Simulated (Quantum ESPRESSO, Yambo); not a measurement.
LiH (Fm-3m), treated twice.

The database entry behind the starting cell differs from later determinations by our own check (the deuteride, about 0.2 % short), so it need not match the best structure at ambient conditions.

```xyz
2
Lattice="0.0000 2.0368 2.0368 2.0368 0.0000 2.0368 2.0368 2.0368 0.0000" Properties=species:S:1:pos:R:3 pbc="T T T"
Li    0.0000    0.0000    0.0000
H     2.0368    2.0368    2.0368
```

The cell and positions come from the Crystallography Open Database and are kept as given unless a step says otherwise.

The first (Yambo, G0W0 on PBE, norm-conserving files, 8×8×8 mesh, 83 bands, screening to 231.3 eV, Godby-Needs plasmon pole) moved the gap on the mesh from 3.02 eV to 4.97 eV.

**Question.** What gap does the second give (Yambo, one-shot Hartree-Fock on PBE, norm-conserving files, 8×8×8 mesh, 83 bands, static)?

10.09 eV, that is +5.12 eV from the first. Without screening, exchange opens the gap far too much.

Wall times in the study that this comes from, which may hold more runs than are used here (LiH, 2 atoms, k-mesh 8×8×8, cutoff 66 Ry), all on 4 MPI ranks of Arm Neoverse V1, shared host:

| program | run | level | bands | screening cutoff | frequencies | wall time |
| --- | --- | --- | --- | --- | --- | --- |
| Quantum ESPRESSO's pw.x | SCF | PBE | – | – | – | 1.4 s |
| Quantum ESPRESSO's pw.x | states at fixed density | PBE | 201 | – | – | 18 s |

Each time is that of one step. Some steps read the files of earlier runs, which need not all be listed here.

[Paths, hosts, dates, memory and timing lines, banners, echoed tables and standing remarks are left out of the program output.]

[Logs are printed without paths, hosts, clocks, repeated set-up lines and the standing remarks that a program may print on its own settings, such as how far it seeks lower states.]

[Runs of the session that timed out or met a known fault of the program may be left out.]

[Hosts, paths, dates, database ids (printed as entryN), source tags and the programs' standing remarks are cut or masked in the printed files.]

[This study's Quantum ESPRESSO runs used version 7.5.]
